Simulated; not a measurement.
# Quasiparticle gap of Al2O3 (Corundum)

Aim: the quasiparticle gap of Al2O3 (Corundum), starting from HSE06.

Main program and level: unnamed code; HSE06, then G0W0 on it, plane waves, PAW.

**Experimental background.**

- Gap 8.7 eV: optical band gap of host from absorption; optical absorption, quoted from earlier work; bulk crystal (high-purity reference sample) (quoted in “Multi-petahertz electron interference in Cr:Al2O3 solid-state material”, 2018, pmc:5906618).

Report form: the programs' logs are mostly left out.

In doubt: masses and optical values from hybrid runs of this build are listed as unsure (step 3), which bears on the screening that GW takes from such a start.

## Step 1: Starting point

Symmetry: R-3c, No. 167, trigonal system. The conventional cell has a = 4.760 Å, b = 4.760 Å, c = 12.996 Å, α = 90.00°, β = 90.00°, γ = 120.00°. Al has 6 O at 1.85 to 1.97 Å nearest. Nearest to O lie 4 Al at 1.85 to 1.97 Å. Farther neighbours and most contacts between anions are not listed.

As a file:

```cif
data_structure
_symmetry_space_group_name_H-M 'R-3c:H'
_symmetry_Int_Tables_number 167
_cell_length_a 4.7605
_cell_length_b 4.7605
_cell_length_c 12.9956
_cell_angle_alpha 90.000
_cell_angle_beta 90.000
_cell_angle_gamma 120.000
_cell_volume 255.05
loop_
_atom_site_label
_atom_site_type_symbol
_atom_site_symmetry_multiplicity
_atom_site_Wyckoff_symbol
_atom_site_fract_x
_atom_site_fract_y
_atom_site_fract_z
_atom_site_occupancy
Al1 Al 12 c 0.33333 0.66667 0.01883 1
O1 O 18 e 0.30668 0.00000 0.25000 1
```

The cell and positions come from the Crystallography Open Database and are kept as given unless a step says otherwise. The default PAW set here is soft_2. Its files were made with PBE.

## Step 2: The starting point: HSE06

The screened hybrid is the usual rung above semilocal functionals: a quarter of exact exchange, cut off beyond a few ångström.

This step: DFT, HSE06, plane waves, PAW.

input.yaml

```yaml
crystal:
  lattice:
    - [2.38025, 1.3742379782, 4.3318666667]
    - [-2.38025, 1.3742379782, 4.3318666667]
    - [0.0, -2.7484759565, 4.3318666667]
  atoms:
    - { symbol: Al, position: [0.35216, 0.35216, 0.35216] }
    - { symbol: Al, position: [0.14784, 0.14784, 0.14784] }
    - { symbol: Al, position: [0.64784, 0.64784, 0.64784] }
    - { symbol: Al, position: [0.85216, 0.85216, 0.85216] }
    - { symbol: O, position: [0.55668, 0.94332, 0.25] }
    - { symbol: O, position: [0.25, 0.55668, 0.94332] }
    - { symbol: O, position: [0.94332, 0.25, 0.55668] }
    - { symbol: O, position: [0.44332, 0.05668, 0.75] }
    - { symbol: O, position: [0.75, 0.44332, 0.05668] }
    - { symbol: O, position: [0.05668, 0.75, 0.44332] }
kpoints:
  mp_grid: { grid: [4, 4, 4] }
  band_path:
    path:
      - [0.0, 0.0, 0.0]
      - [0.5, 0.5, 0.5]
      - [0.7662395206, 0.2337604794, 0.5]
      - [0.5, -0.2337604794, 0.2337604794]
      - [0.5, 0.0, 0.0]
      - [0.3668802397, -0.3668802397, 0.0]
      - [0.6331197603, 0.0, 0.3668802397]
      - [0.5, 0.0, 0.5]
    npoints: 1
hamiltonian:
  xc: hse06
scf:
  occupations: { method: fixed }
  n_extra_bands: 7
output:
  forces: true
  stress: true
  eigenvalues: true
```

Command:

```console
$ dft run input.yaml --threads 3 --pin off --max-ram 64512MiB --backend cuda --events-out ev --progress --plain --runs-dir out --devices 1 --max-vram 24GiB  # rebuilt from the run's record
```

It took 17 s on 1 × NVIDIA H100 80GB HBM3 (shared by 3 runs) with 3 threads of AMD EPYC 7R13 (Zen 3), shared host; peak memory 1.8 GiB; 34 s of CPU time.

Numbers from this step:

| Item | Value |
| --- | --- |
| gap | 8.080 eV |
| valence top at | Γ |
| conduction bottom at | Γ |
| least direct gap | 8.080 eV |
| exact-exchange fraction | 0.25 |

The gap is direct, at Γ.

## Step 3: The quasiparticle correction

G0W0 replaces the xc potential by the self-energy, built once from these orbitals. Only a window of levels is corrected, while the sums run over the empty bands that the input names.

This step: G0W0 on HSE06, plane waves, PAW.

input.yaml, the sections that differ from step 2:

```yaml
kpoints:
  mp_grid: { grid: [4, 4, 4] }
scf:
  occupations: { method: fixed }
gw:
  n_empty_bands: 354
  ecut_chi: 150.0
  qp_bands: [v3, c3]
  qp_kpoints: band_edges
  screening: { model: contour_deformation }
# crystal, hamiltonian: as in step 2
# output: removed
```

The job ended after 39 s (1 × NVIDIA H100 80GB HBM3 (shared by 3 runs) with 3 threads; peak memory 1.9 GiB).

Numbers from this step:

| Item | Value |
| --- | --- |
| bands summed | 378 |
| RPA ε∞ on this mesh (eigenvalues) | 2.697, 2.716, 2.716 |
| plane waves in the screening matrix | 339 |
| q-points in the mesh | 64 |
| G0W0 gap on the mesh | 9.710 eV |
| k of the valence top | 0, 0, 0 |
| k of the conduction bottom | 0, 0, 0 |
| starting gap on the mesh | 8.080 eV |
| Z at the valence top | 0.8326 |
| Z at the conduction bottom | 0.8704 |
| least direct G0W0 gap on the computed points | 9.710 eV |

The gap on the mesh goes from 8.08 eV to 9.71 eV, a correction of +1.63 eV. Between the two edge states, bare exchange in place of the xc potential would open the gap by 9.11 eV, and correlation takes back 7.48 eV.

Limits: finite bands, cutoff and mesh. v1 is the top filled band, c1 the lowest empty one. Levels before and after the correction, in eV, zero at the valence-band top of each column:

```
       conduction bottom  valence top
HSE06               8.08         0.00
 G0W0               9.71         0.00
```

```
         level  occupation  energy (eV)
HSE06  Γ v3-v2           2       -0.059
HSE06     Γ v1           2        0.000
HSE06     Γ c1           0        8.080
HSE06     Γ c2           0       11.060
HSE06     Γ c3           0       12.857
 G0W0  Γ v3-v2           2       -0.071
 G0W0     Γ v1           2        0.000
 G0W0     Γ c1           0        9.710
 G0W0     Γ c2           0       12.593
 G0W0     Γ c3           0       14.747
```

Mean over the mesh in bins of 0.25 1/Å. The static inverse dielectric function, diagonal by length of q+G:

```
length of q+G (Å⁻¹)  static inverse dielectric function, diagonal
               0.36                                         0.389
               0.49                                         0.398
               0.74                                         0.431
               1.01                                         0.475
               1.50                                         0.560
               1.76                                         0.605
               2.01                                         0.647
               2.26                                         0.687
               2.50                                         0.725
               2.76                                         0.761
               3.01                                         0.793
               3.49                                         0.842
               3.75                                         0.863
               4.01                                         0.881
               4.26                                         0.896
               4.50                                         0.909
               4.75                                         0.922
               5.00                                         0.933
               5.50                                         0.953
               5.75                                         0.961
               6.00                                         0.968
               6.20                                         0.972
```

The parts of the quasiparticle energy at the two band edges (eV; QP = start + Σx + Σc − Vxc):

```
 run               edge  start      Σx     Σc     Vxc     Z     QP
G0W0        valence top   6.47  -26.95   3.72  -22.65  0.83   5.90
G0W0  conduction bottom  14.55  -10.94  -3.76  -15.75  0.87  15.61
```

For a hybrid start, Vxc holds its share of exact exchange.

## Step 4: Outcome

| Property | Result |
| --- | --- |
| HSE06 gap | 8.08 eV, direct |
| G0W0 gap on the mesh | 9.71 eV, from k = Γ to k = Γ |
| GW settings | 4×4×4 mesh, 354 empty bands, screening to 150 eV |
| known limits | not at the basis limit |

In words: G0W0 changes the gap by +1.63 eV, from 8.08 eV to 9.71 eV on the mesh: the valence edge shifts by −0.57 eV and the conduction edge by +1.06 eV on the run's own scale. Z is 0.83 and 0.87 at the edges, as usual for well-defined quasiparticles. The GW step took 39 s, about 2.3 times the 17 s of the HSE06 step. Bands and cutoff are finite, so the gap is not at the basis limit. The miss can reach some tenths of an eV and take either sign; the mesh is an error of its own. Against experiment, by G0W0@HSE06: the gap of 9.71 eV lies +1.01 eV from the measured 8.7 eV (optical, quoted 2018). An exciton line or allowed optical edge lies below the quasiparticle gap by the binding energy; a forbidden edge can push the onset above it. The calculation has static nuclei and no excitons; a measured gap holds zero-point and thermal motion, which mostly lowers it. A miss this large is more than these effects usually give: tightly bound excitons can cover part of it, absorption edges can read low, one-shot GW can overshoot, and the runs shown don't tell these apart.

[Paths, hosts, dates, memory and timing lines, banners, echoed tables and standing remarks are left out of the program output.]

[Logs are printed without paths, hosts, clocks, repeated set-up lines and the standing remarks that a program may print on its own settings, such as how far it seeks lower states.]

[Runs of the session that timed out or met a known fault of the program may be left out.]

[Cells called generated may have been cut or substituted from an entry of the Crystallography Open Database or the Materials Project.]

[Hosts, paths, dates, database ids (printed as entryN), source tags and the programs' standing remarks are cut or masked in the printed files.]
